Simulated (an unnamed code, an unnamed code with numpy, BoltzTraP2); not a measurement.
## Strain and the band edges of SiC (Moissanite 3C)

What does a small strain do to the gap and valleys of SiC (Moissanite 3C)?

Program: the unnamed code. Level of theory: DFT PBE, scalar-relativistic, plane waves, PAW. Results are calculated unless marked as measured.

The experiments to compare with:

“Insight into the structural, elastic and electronic properties of a new orthorhombic 6O-SiC polytype” (2020, pmc:7200658) quotes from earlier work for SiC, cubic 3C zincblende (literature value): band gap (indirect gap) 2.4 eV [literature value; measurement temperature and method not stated].

Most raw output is cut from this account.

**1. Starting point**

Symmetry: F-43m, No. 216, cubic system. Conventional cell: a = 4.358 Å, b = 4.358 Å, c = 4.358 Å, α = 90.00°, β = 90.00°, γ = 90.00°. Si has 4 C at 1.89 Å nearest. Nearest to C lie 4 Si at 1.89 Å. Farther neighbours are not listed.

**2. The cell as tabulated**

The cell keeps its given size, so that the results do not carry the functional's error in volume. Symmetry or small forces leave the ions in place.

Input file input.yaml:

```yaml
crystal:
  lattice:
    - [0.0, 2.179, 2.179]
    - [2.179, 0.0, 2.179]
    - [2.179, 2.179, 0.0]
  atoms:
    - { symbol: Si, position: [0.0, 0.0, 0.0] }
    - { symbol: C, position: [0.75, 0.75, 0.75] }
kpoints:
  mp_grid: { grid: [10, 10, 10] }
hamiltonian:
  xc: pbe
scf:
  occupations: { method: gaussian, width: 0.02 }
output:
  forces: true
  stress: true
  eigenvalues: true
  populations: true
  write_density: true
  write_potential: true
  elf: true
  volumetric_format: npy
```

Command:

```bash
> dft run input.yaml --threads 4 --pin off --max-ram 9216MiB --backend cpu --events-out ev --progress --plain --runs-dir out
```

Elapsed: 0.27 s, on 4 threads of Intel Xeon 6975P-C (Granite Rapids), shared host; peak memory 0.35 GiB.

This step gave:

```
free energy                         : -887.1570 eV
pressure                            : 3.270 GPa
energy per atom                     : -443.5785 eV
volume per atom                     : 10.35 Å³
VBM k                               : 0, 0, 0
CBM k                               : 0, -0.5, -0.5
gap on the ground-state mesh        : 1.359 eV
direct gap on the ground-state mesh : 4.546 eV
```

At this level the gap is 1.36 eV on the k-mesh of the self-consistent run, which can miss the band edges.

**3. Effective masses**

The curvature is taken from levels at small steps around each extremum, in 13 directions and at two step lengths.

input.yaml, the sections that differ from step 2:

```yaml
scf:
  occupations: { method: gaussian, width: 0.01 }
  n_extra_bands: 8
output:
  eigenvalues: true
  eigenstates:
    kpoints:
      - [0.0, -0.5, -0.5]
      - [0.0, -0.497225611, -0.497225611]
      - [0.002774389, -0.5, -0.497225611]
      - [0.002774389, -0.497225611, -0.5]
      - [0.001961789, -0.498038211, -0.496076421]
      - [-0.001961789, -0.498038211, -0.5]
      - [0.001961789, -0.496076421, -0.498038211]
      - [-0.001961789, -0.5, -0.498038211]
      [... 98 more points cut here ...]
checkpoint:
  read: start.run
  write: ck
  compress: false
  write_wavefunctions: false
  write_every: 100000
# crystal, kpoints, hamiltonian: as in step 2
```

Elapsed: 0.44 s, on 4 threads; peak memory 0.34 GiB; 1.4 s of CPU time.

This step gave:

```
gap                             : 1.359 eV
least direct gap at the extrema : 4.546 eV
```

Principal masses from central differences at 0.008 and 0.03 1/Å; none where several bands meet, where no mass tensor could be fitted or where the gap at the point is too small for a parabola. Band extrema:

```
      band  point  k1    k2    k3  valleys in the zone  degeneracy  E - E_VBM (eV)  direct gap there (eV)  m1 (m_e)  m2 (m_e)  m3 (m_e)  DOS mass of one valley (m_e)  conductivity mass (m_e)  non-parabolicity (1/eV)
conduction      X   0  -0.5  -0.5                    3           1           1.359                  4.546     0.218     0.218     0.631                         0.311                    0.279                        -
   valence      Γ   0     0     0                    1           3               0                  6.214         -         -         -                             -                        -                        -
```

The refined gap is 1.359 eV, within a few meV of the value on the ground-state mesh. The valence top is threefold here, which spin–orbit coupling would split.

**4. Strained cell: uniform, +0.5 %**

Uniform scaling of the cell gives the volume potentials and the stiffness against it.

The cell differs from the one that the last finished run ended in (a 3.082 → 3.097 Å, b 3.082 → 3.097 Å, c 3.082 → 3.097 Å).

Input file input.yaml:

```yaml
crystal:
  lattice:
    - [0.0, 2.189895, 2.189895]
    - [2.189895, 0.0, 2.189895]
    - [2.189895, 2.189895, 0.0]
  atoms:
    - { symbol: Si, position: [0.0, 0.0, 0.0] }
    - { symbol: C, position: [0.75, 0.75, 0.75] }
kpoints:
  mp_grid: { grid: [8, 8, 8] }
hamiltonian:
  xc: pbe
scf:
  occupations: { method: gaussian, width: 0.01 }
  n_extra_bands: 8
output:
  forces: true
  stress: true
  eigenvalues: true
  eigenstates:
    kpoints: [[0.0, 0.5, 0.5], [0.5, 0.0, 0.5], [0.5, 0.5, 0.0], [0.0, 0.0, 0.0]]
  write_potential: true
  volumetric_format: npy
```

Wall time 0.27 s (4 threads); peak memory 0.34 GiB.

From the run's Fermi level; bands 1 to 4 are filled. Levels at the listed points:

```
 k1   k2   k3  band 2 (eV)  band 3 (eV)  band 4 (eV)  band 5 (eV)  band 6 (eV)  band 7 (eV)
  0  0.5  0.5       -8.437       -3.843       -3.843        0.686        3.587        13.16
0.5    0  0.5       -8.437       -3.843       -3.843        0.686        3.587        13.16
0.5  0.5    0       -8.437       -3.843       -3.843        0.686        3.587        13.16
  0    0    0       -0.686       -0.686       -0.686        5.353         6.52         6.52
```

The pressure is 0.00 GPa.

The run ends at a pressure of 0.00 GPa.

**5. Strained cell: uniform, -0.5 %**

The same strain reversed: the difference of the two runs gives the linear term.

The cell differs from the one that the last finished run ended in (a 3.097 → 3.066 Å, b 3.097 → 3.066 Å, c 3.097 → 3.066 Å).

input.yaml, as its differences from that of step 4:

```diff
@@ -2,5 +2,5 @@
   lattice:
-    - [0.0, 2.189895, 2.189895]
-    - [2.189895, 0.0, 2.189895]
-    - [2.189895, 2.189895, 0.0]
+    - [0.0, 2.168105, 2.168105]
+    - [2.168105, 0.0, 2.168105]
+    - [2.168105, 2.168105, 0.0]
   atoms:
```

It took 0.26 s on 4 threads; peak memory 0.33 GiB.

From the run's Fermi level; bands 1 to 4 are filled. Levels at the listed points:

```
 k1   k2   k3  band 2 (eV)  band 3 (eV)  band 4 (eV)  band 5 (eV)  band 6 (eV)  band 7 (eV)
  0  0.5  0.5       -8.519       -3.888       -3.888       0.6725        3.706        13.52
0.5    0  0.5       -8.519       -3.888       -3.888       0.6725        3.706        13.52
0.5  0.5    0       -8.519       -3.888       -3.888       0.6725        3.706        13.52
  0    0    0      -0.6725      -0.6725      -0.6725        5.717        6.742        6.742
```

The pressure is 6.76 GPa.

The run ends at a pressure of 6.76 GPa.

**6. Strained cell: along z, +0.5 %**

A stretch along z lowers the symmetry: it can split degenerate edges and shift valleys on the z axis against those on x and y.

The cell differs from the one that the last finished run ended in (a 3.066 → 3.089 Å, b 3.066 → 3.089 Å, c 3.066 → 3.082 Å).

input.yaml, as its differences from that of step 5:

```diff
@@ -2,5 +2,5 @@
   lattice:
-    - [0.0, 2.168105, 2.168105]
-    - [2.168105, 0.0, 2.168105]
-    - [2.168105, 2.168105, 0.0]
+    - [0.0, 2.179, 2.189895]
+    - [2.179, 0.0, 2.189895]
+    - [2.179, 2.179, 0.0]
   atoms:
```

Elapsed: 0.37 s, on 4 threads; peak memory 0.36 GiB; 1.1 s of CPU time.

From the run's Fermi level; bands 1 to 4 are filled. Levels at the listed points:

```
 k1   k2   k3  band 2 (eV)  band 3 (eV)  band 4 (eV)  band 5 (eV)  band 6 (eV)  band 7 (eV)
  0  0.5  0.5       -8.442       -3.878        -3.87       0.6685        3.599         13.2
0.5    0  0.5       -8.442       -3.878        -3.87       0.6685        3.599         13.2
0.5  0.5    0       -8.504       -3.821       -3.821       0.7135        3.685         13.3
  0    0    0      -0.7025      -0.6685      -0.6685        5.475         6.59         6.59
```

The run ends at a pressure of 2.16 GPa.

**7. Strained cell: along z, -0.5 %**

The opposite sign, so that central differences cancel the even orders.

The cell differs from the one that the last finished run ended in (a 3.089 → 3.074 Å, b 3.089 → 3.074 Å, γ 59.8 → 60.2°).

input.yaml, as its differences from that of step 6:

```diff
@@ -2,4 +2,4 @@
   lattice:
-    - [0.0, 2.179, 2.189895]
-    - [2.179, 0.0, 2.189895]
+    - [0.0, 2.179, 2.168105]
+    - [2.179, 0.0, 2.168105]
     - [2.179, 2.179, 0.0]
```

Elapsed: 0.36 s, on 4 threads; peak memory 0.35 GiB; 1.1 s of CPU time.

From the run's Fermi level; bands 1 to 4 are filled. Levels at the listed points:

```
 k1   k2   k3  band 2 (eV)  band 3 (eV)  band 4 (eV)  band 5 (eV)  band 6 (eV)  band 7 (eV)
  0  0.5  0.5       -8.508       -3.855       -3.847       0.6964        3.699        13.33
0.5    0  0.5       -8.508       -3.855       -3.847       0.6964        3.699        13.33
0.5  0.5    0       -8.445       -3.905       -3.905       0.6506        3.611        13.39
  0    0    0      -0.6844      -0.6844      -0.6506        5.599        6.662        6.675
```

The run ends at a pressure of 4.41 GPa.

**8. Strained cell: shear along [111], +0.5 %**

A shear along [111] gives the trigonal potential and C44. The ions follow it, since the sublattices can shift against each other.

The cell differs from the one that the last finished run ended in (a 3.074 → 3.097 Å, b 3.074 → 3.097 Å, c 3.082 → 3.097 Å, α 59.9 → 59.3°, β 59.9 → 59.3°, γ 60.2 → 59.3°).

input.yaml, the sections that differ from step 7:

```yaml
crystal:
  lattice:
    - [0.02179, 2.189895, 2.189895]
    - [2.189895, 0.02179, 2.189895]
    - [2.189895, 2.189895, 0.02179]
  atoms:
    - { symbol: Si, position: [0.0, 0.0, 0.0] }
    - { symbol: C, position: [0.75, 0.75, 0.75] }
relax:
  adjacent_minimum: "off"
  f_tol: 0.002
  max_steps: 30
# kpoints, hamiltonian, scf, output: as in step 7
```

Wall time 1.1 s (4 threads); peak memory 0.37 GiB.

From the run's Fermi level; bands 1 to 4 are filled. Levels at the listed points:

```
 k1   k2   k3  band 2 (eV)  band 3 (eV)  band 4 (eV)  band 5 (eV)  band 6 (eV)  band 7 (eV)
  0  0.5  0.5       -8.499       -3.974       -3.799       0.6516         3.63        13.29
0.5    0  0.5       -8.499       -3.974       -3.799       0.6516         3.63        13.29
0.5  0.5    0       -8.499       -3.974       -3.799       0.6516         3.63        13.29
  0    0    0      -0.8004      -0.6516      -0.6516        5.435        6.476        6.715
```

The relaxation ends 0.2 meV an atom lower, with a largest force component of 5.2e-4 eV/Å.

**9. Strained cell: shear along [111], -0.5 %**

The cell differs from the one that the last finished run ended in (a 3.097 → 3.066 Å, b 3.097 → 3.066 Å, c 3.097 → 3.066 Å, α 59.3 → 60.7°, β 59.3 → 60.7°, γ 59.3 → 60.7°).

input.yaml, as its differences from that of step 8:

```diff
@@ -2,5 +2,5 @@
   lattice:
-    - [0.02179, 2.189895, 2.189895]
-    - [2.189895, 0.02179, 2.189895]
-    - [2.189895, 2.189895, 0.02179]
+    - [-0.02179, 2.168105, 2.168105]
+    - [2.168105, -0.02179, 2.168105]
+    - [2.168105, 2.168105, -0.02179]
   atoms:
```

Wall time 1 s (4 threads); peak memory 0.38 GiB.

From the run's Fermi level; bands 1 to 4 are filled. Levels at the listed points:

```
 k1   k2   k3  band 2 (eV)  band 3 (eV)  band 4 (eV)  band 5 (eV)  band 6 (eV)  band 7 (eV)
  0  0.5  0.5       -8.523           -4       -3.821       0.6279        3.607        13.25
0.5    0  0.5       -8.523           -4       -3.821       0.6279        3.607        13.25
0.5  0.5    0       -8.523           -4       -3.821       0.6279        3.607        13.25
  0    0    0      -0.7732      -0.7732      -0.6278        5.434        6.479        6.479
```

The relaxation ends 0.3 meV an atom lower, with a largest force component of 8.0e-4 eV/Å.

**10. Deformation potentials**

Levels of different cells share no zero. Differences between bands need none; single edges are taken against the potential at the nuclei.

This step: DFT PBE, scalar-relativistic, plane waves, PAW (unnamed code with numpy post-processing).

Numbers from this step:

```
bulk modulus                            : 225.5 GPa
conduction volume potential             : 4.323 eV, from the electrostatic potential at the nuclei
valence volume potential                : 3.419 eV, from the electrostatic potential at the nuclei
C11                                     : 396.4 GPa
C12                                     : 139.9 GPa
C44                                     : 245.5 GPa
shear deformation potential b           : -2.262 eV (Bir-Pikus, valence band at Γ)
shear deformation potential d           : -5.663 eV (Bir-Pikus, valence band at Γ)
Ξu of the X valleys                     : 9.083 eV, Herring-Vogt Xi_u of that conduction valley
effective acoustic potentials           : 7.29, 7.99 eV, electrons and holes, as the scattering model takes them: the volume part, with a shear part where a uniaxial potential or b and d were obtained; below cubic symmetry the r.m.s. over the strain directions that were run, each counted once
volume deformation potential of the gap : 0.905 eV, dE_gap/dlnV
pressure coefficient of the gap         : -4 meV/GPa
```

Central differences at +-0.005; hydro per unit volume strain; trig: xy = yz = xz; mean over a degenerate set; potential at the nuclei: smooth potential under a Gaussian of 0.2 Å, mean over atoms; neither reference gives absolute potentials. Deformation, by row:

```
strain        band  point  kx (Å⁻¹)  ky (Å⁻¹)  kz (Å⁻¹)  dE/d(strain), from the electrostatic potential at the nuclei (eV)  the same from the deepest semicore band (eV)  lowest branch less the mean (eV)  highest branch less the mean (eV)
 hydro  conduction      X    -1.442         0         0                                                              4.323                                             -                                 -                                  -
 hydro     valence      Γ         0         0         0                                                              3.419                                             -                                 0                                  0
    zz  conduction      X    -1.442         0         0                                                               1.29                                             -                                 -                                  -
    zz  conduction      X         0         0    -1.442                                                              10.37                                             -                                 -                                  -
    zz     valence      Γ         0         0         0                                                              3.416                                             -                            -4.524                              2.262
  trig  conduction      X    -1.442         0         0                                                              0.017                                             -                                 -                                  -
  trig     valence      Γ         0         0         0                                                             -0.001                                             -                            -19.62                              9.809
```

One per cent more volume, by uniform scaling, moves the gap of 1.36 eV by +9 meV.

**11. Summary of results**

```
bulk modulus                            : 225.5 GPa
conduction volume potential             : 4.323 eV, from the electrostatic potential at the nuclei
valence volume potential                : 3.419 eV, from the electrostatic potential at the nuclei
C11                                     : 396.4 GPa
C12                                     : 139.9 GPa
C44                                     : 245.5 GPa
shear deformation potential b           : -2.262 eV (Bir-Pikus, valence band at Γ)
shear deformation potential d           : -5.663 eV (Bir-Pikus, valence band at Γ)
Ξu of the X valleys                     : 9.083 eV, Herring-Vogt Xi_u of that conduction valley
effective acoustic potentials           : 7.29, 7.99 eV, electrons and holes, as the scattering model takes them: the volume part, with a shear part where a uniaxial potential or b and d were obtained; below cubic symmetry the r.m.s. over the strain directions that were run, each counted once
volume deformation potential of the gap : 0.905 eV, dE_gap/dlnV
pressure coefficient of the gap         : -4 meV/GPa
```

The gap changes by 0.91 eV per unit of uniform volume strain, and by -4 meV per GPa of hydrostatic pressure. Uniform shrinking of the cell narrows the gap. A stretch along a cube axis splits the equivalent conduction valleys, which repopulates them and changes the conductivity mass. Differences between bands need no reference. Shifts of a single edge depend on the reference, and the one used here is not absolute. The cell is held at the given size, where this functional leaves a pressure of 3.3 GPa; gaps, masses and elastic constants belong to that cell. Without spin–orbit coupling the valence top is threefold; the coupling would split off one band and change the heavy-hole masses.

Calculation against experiment:

| quantity | measured | PBE |
| --- | --- | --- |
| band gap (least gap) (eV) | 2.4 | 1.36 (-1.04 eV) |

Measured values from pmc:7200658 (2020).

How well it matches: The band gap is off by -1.04 eV: a clear miss. Local and semilocal functionals usually give gaps below the measured ones. Zero-point and thermal motion shift the measured gap. No cell relaxation is part of this session.

[Launcher and loader lines and one remark on files are left out of these logs.]

[Logs are printed without paths, hosts, clocks, repeated set-up lines and the standing remarks that a program may print on its own settings, such as how far it seeks lower states.]

[Hosts, paths, dates, database ids (printed as entryN), source tags and the programs' standing remarks are cut or masked in the printed files.]
